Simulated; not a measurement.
# CaO (Fm-3m): V_Ca-H, q = +1, part 2 of 2

Aim: the structure, spin and electronic states of V_Ca-H in CaO (Fm-3m) with charge +1. The model is a cell of 54 host atoms with 1 Ca taken out and 1 H put in.

Plane-wave PAW DFT, r2SCAN; relaxation and single points of a defect supercell at fixed charge in a uniform background.

So far. Step 2 (Geometry, r2SCAN): Neighbours of the added atoms: H54: O28 0.97, Ca45 2.67, Ca33 2.67 Å.

### 3. Levels and charges at this geometry

Level of this step: plane-wave PAW DFT, r2SCAN; single point of a charged defect supercell on the structure relaxed with r2SCAN; PAW set soft_1.

The relaxed structure is kept and the sampling changed to a 2×2×2 shifted mesh. This run also reports how far each state near the gap is spread.

The sampling is now a 2×2×2 shifted mesh.

Contents of qp1.point/input.yaml:

```yaml
crystal:
  checkpoint: "../qp1.relax_smeared.run"
  host: checkpoint
total_charge: 1
basis:
  ecutwfc: 500
  xc_grid: 2
hamiltonian:
  xc: r2scan
  pseudopotentials: { kind: paw, paw: { folder: soft_1 } }
kpoints:
  mp_grid: { grid: [2, 2, 2], shift: [0.5, 0.5, 0.5] }
scf:
  occupations: { method: fermi_dirac, width: 0.01 }
  max_iter: 60
output:
  forces: true
  eigenvalues: true
  charged_corrections:
    epsilon: 3.85
    static_epsilon: 16.67
    defect_position: [0.666667, 0.666667, 0.333333]
  eigenstates: { localisation: true }
  populations: true
checkpoint:
  read: "../qp1.relax_smeared.run"
  write: "../qp1.point.run"
  compress: false
  write_wavefunctions: false
  write_every: 100000
```

Run with:

```
dft run input.yaml --threads 4 --pin off --max-ram 15073MiB --backend cpu --events-out ev --progress --plain --runs-dir out
```

Numbers of over 12 decimals in the logs are rounded to 6 here.

What it wrote:

```text
[...]
crystal.checkpoint: the structure is that of <dir>, a `relax` run, at its step 6: its result, under r2scan at a charge of 1 e; 54 atoms read, 0 with a starting moment; crystal.structure_sha256 for this input is
[...]
Crystal: 54 atoms, lattice volume = 744.345 Å³
Basis set: ecut = 500 eV, 18883 PW (Γ), exchange–correlation on 150×150×150 points (8 copies of the dense FFT grid, shifted against one another)
Bands: 265, of which v1, the nominal top of the filled ones, is band 211 counted from 1 (210 counted from 0)
Symmetry: 1 space group operations
[...]
k-points: 4 of 8 (time reversal used)
[...]
Stability of the state it starts from, as read at its close in the unpolarized treatment: not read negative (Ritz values of 1 − χ₀K, real part plus size of imaginary part, from 1.1 to 1.6, by its mixing steps under no symmetry)
[...]
SCF iter  14: F=-62835.053884 eV  HF=-62835.053884 eV  |F-HF|=3.15e-8  |Δ(HF+E_count)|=   2.02e-8  Δρ=1.70e-6  dr2=3.60e-8  dr2_τ=7.48e-10  ethr=2.37e-11  ⟨swp⟩=20.8  Hψ=5745  notcnv=0
SCF 1 converged in 14 iterations: F = -62835.053884 eV  dr2 = 3.60e-8
[...]
SCF converged after 14 iterations
Free energy (F): -62835.053884 eV
[...]
Internal energy: -62835.040531 eV  (E = F + TS)
E sigma→0 (E₀):  -62835.047208 eV
Entropy (-TS):   -0.013353 eV (-0.247 meV/atom)
Fermi energy:    6.846794 eV
[...]
--- Forces (eV/Å), atoms counted from 1 ---
  atom   1  Ca     0.00839634     0.00768643     0.00100281
  atom   2  O     -0.00553719    -0.00513471     0.00270717
  [... 10 atoms left out ...]
  atom  13  Ca    -0.01143217     0.00024531     0.01857004
  [... 1 atom left out ...]
  atom  15  Ca     0.01269668     0.01589369     0.00773471
  [... 12 atoms left out ...]
  atom  28  O      0.00452769     0.00452862    -0.00767307
  [... 3 atoms left out ...]
  atom  32  O      0.00535320     0.01780455     0.01658899
  [... 1 atom left out ...]
  atom  34  O     -0.01167491    -0.00126428    -0.01487833
  [... 2 atoms left out ...]
  atom  37  Ca     0.00140959    -0.01190343     0.01657564
  [... 6 atoms left out ...]
  atom  44  O      0.01873166     0.00489892     0.01682421
  [... 1 atom left out ...]
  atom  46  O     -0.00142039    -0.01424928    -0.01562175
  [... 3 atoms left out ...]
  atom  50  O     -0.01420965    -0.01339986    -0.01607016
  [... 3 atoms left out ...]
  atom  54  H      0.00607156     0.00276727     0.01065335
  max |Σ_I F_I| component: 4.28e-2 eV/Å
--- Charged-cell corrections in eV (Makov–Payne, q = +1.000 e, ε = 3.850 of the electrons, 16.670 with the ions) ---
[...]
E_corr1          = +0.595995  (monopole, q²α_M/2εL)
  F Makov-Payne    = n/a  (the rows are of the electrons' constant alone; dft place-levels tells what screens the charge)
[...]
--- Band table (eV) ---
[...]
[... further k-points left out ...]
--- Löwdin populations: 54 sites ---
  site symbol       q [e]
     0     Ca      8.3278
     1      O      7.3095
  [... 10 atoms left out ...]
    12     Ca      8.3251
  [... 1 atom left out ...]
    14     Ca      8.3249
  [... 12 atoms left out ...]
    27      O      7.0686
  [... 3 atoms left out ...]
    31      O      7.2816
  [... 1 atom left out ...]
    33      O      7.2779
  [... 2 atoms left out ...]
    36     Ca      8.3251
  [... 6 atoms left out ...]
    43      O      7.2816
  [... 1 atom left out ...]
    45      O      7.2779
  [... 3 atoms left out ...]
    49      O      7.2899
  [... 3 atoms left out ...]
    53      H      0.6294
  spilling = 0.017626 (of n_electrons = 422.000000)
```

The job ended after 2 min (4 threads of Arm Neoverse V2, shared host; peak memory 4.7 GiB; 7.8 min of CPU time).

In the SCF lines HF is the Harris–Foulkes energy and dr2 the Hartree energy of the density residual, in eV; the loop may stop once dr2 is under the threshold and the program's other checks hold. Hψ counts applications of the Hamiltonian.

Under r2SCAN at a 2×2×2 shifted mesh the largest force component on this structure is 0.03 eV/Å.

From eigenstates.tsv, first k-point; energies on the run's zero. The participation number counts the atoms that a state is spread over, of 54; bands count from 0.

```
spin  band  energy (eV)  occupation  participation  largest share on  share
both   204        6.611        2.00           21.8               O34   0.08
both   205        6.626        2.00           24.6               O50   0.09
both   206        6.654        2.00           21.0               O50   0.09
both   207        6.699        2.00            7.8               O50   0.33
both   208        6.735        2.00           14.7               O34   0.12
both   209        6.783        2.00           26.0               O50   0.07
both   210        6.918        0.00           25.3               O50   0.10
both   211        6.928        0.00           23.1               O32   0.07
both   212       11.883        0.00           42.3               Ca5   0.04
both   213       11.903        0.00           43.6              Ca25   0.03
both   214       11.931        0.00           43.7              Ca31   0.04
```

Valence electrons by atom (Löwdin), nearest atoms first, with the excess over far atoms of the same element, which can also hold differences between inequivalent host sites (the log counts sites from 0):

```
atom  distance from the centre (Å)  electrons  excess
 H54                          1.36      0.629       -
 O28                          2.33      7.069  -0.255
 O44                          2.56      7.282  -0.042
 O46                          2.56      7.278  -0.046
 O32                          2.56      7.282  -0.042
 O50                          2.57      7.290  -0.034
 O34                          2.57      7.278  -0.046
Ca13                          3.30      8.325  -0.005
```

From the caveats of place-levels on the r2SCAN run of this state at a 2×2×2 shifted mesh, each cut to its opening words:

- charge +1: it parts from the run at its places by a charge that spreads by about 3.1 Å along one vector (1.4 Å or more is wide), by its potential at epsilon 3.85, taken [...]
- charge +1: its alignment with the host at atomic sites is doubtful: the cell is too small to show whether the defect's potential has decayed: take a larger one

### 4. What came out

| Item | Value |
| --- | --- |
| charge | +1 |
| total moment | none, the run has no spin polarisation |
| energy over the lowest state of this charge, uncorrected | 0.08 eV |
| energy gained in the first finished relaxation of this state as set up | 1.56 eV, from the start as set up |
| largest displacement from the places given at the start | 0.17 Å |
| atoms nearest to the centre | H 1.36, O 2.33, O 2.56, O 2.56, O 2.56, O 2.57, O 2.57 Å |
| states at the filling edge | filled in part |

At charge +1 the cell relaxes by 1.56 eV from its start (a figure that depends in part on that start) in its first finished relaxation; after the last one (r2SCAN) atoms stand up to 0.17 Å from the places given at the start. place-levels (r2SCAN) holds charge +1 at 2 μB (lowest) and 0 μB (0.04 eV over the lowest), and puts (+1/0) at 0.00 eV (with band filling) above the valence top, with a gap of 4.20 eV. Another run of this charge, with another spin or start, lies 0.08 eV lower under r2SCAN at a 2×2×2 shifted mesh, a margin that sampling or further relaxation can turn. The energy fell by 1.557 eV from the randomly displaced start; against the sites as typed, O44 ends farthest off, by 0.17 Å, once the mean shift is taken out. Under r2SCAN at a 2×2×2 shifted mesh, some levels at the filling edge are filled in part, under a smearing of 0.01 eV. Fixed occupations did not converge here, and a width of 0.01 eV did. Keep in mind: r2SCAN makes the gap too small and tends to spread out bound carriers.

[Logs are printed without paths, hosts, clocks, repeated set-up lines and the standing remarks that a program may print on its own settings, such as how far it seeks lower states.]

[Hosts, paths, dates, database ids (printed as entryN), source tags and the programs' standing remarks are cut or masked in the printed files.]

[A defect's name tells the site on which it was built; relaxed atoms can leave that site.]

[For some hosts the program warned that the k-mesh of the response run may be too coarse for force constants and the static dielectric constant; such warnings are not shown here.]
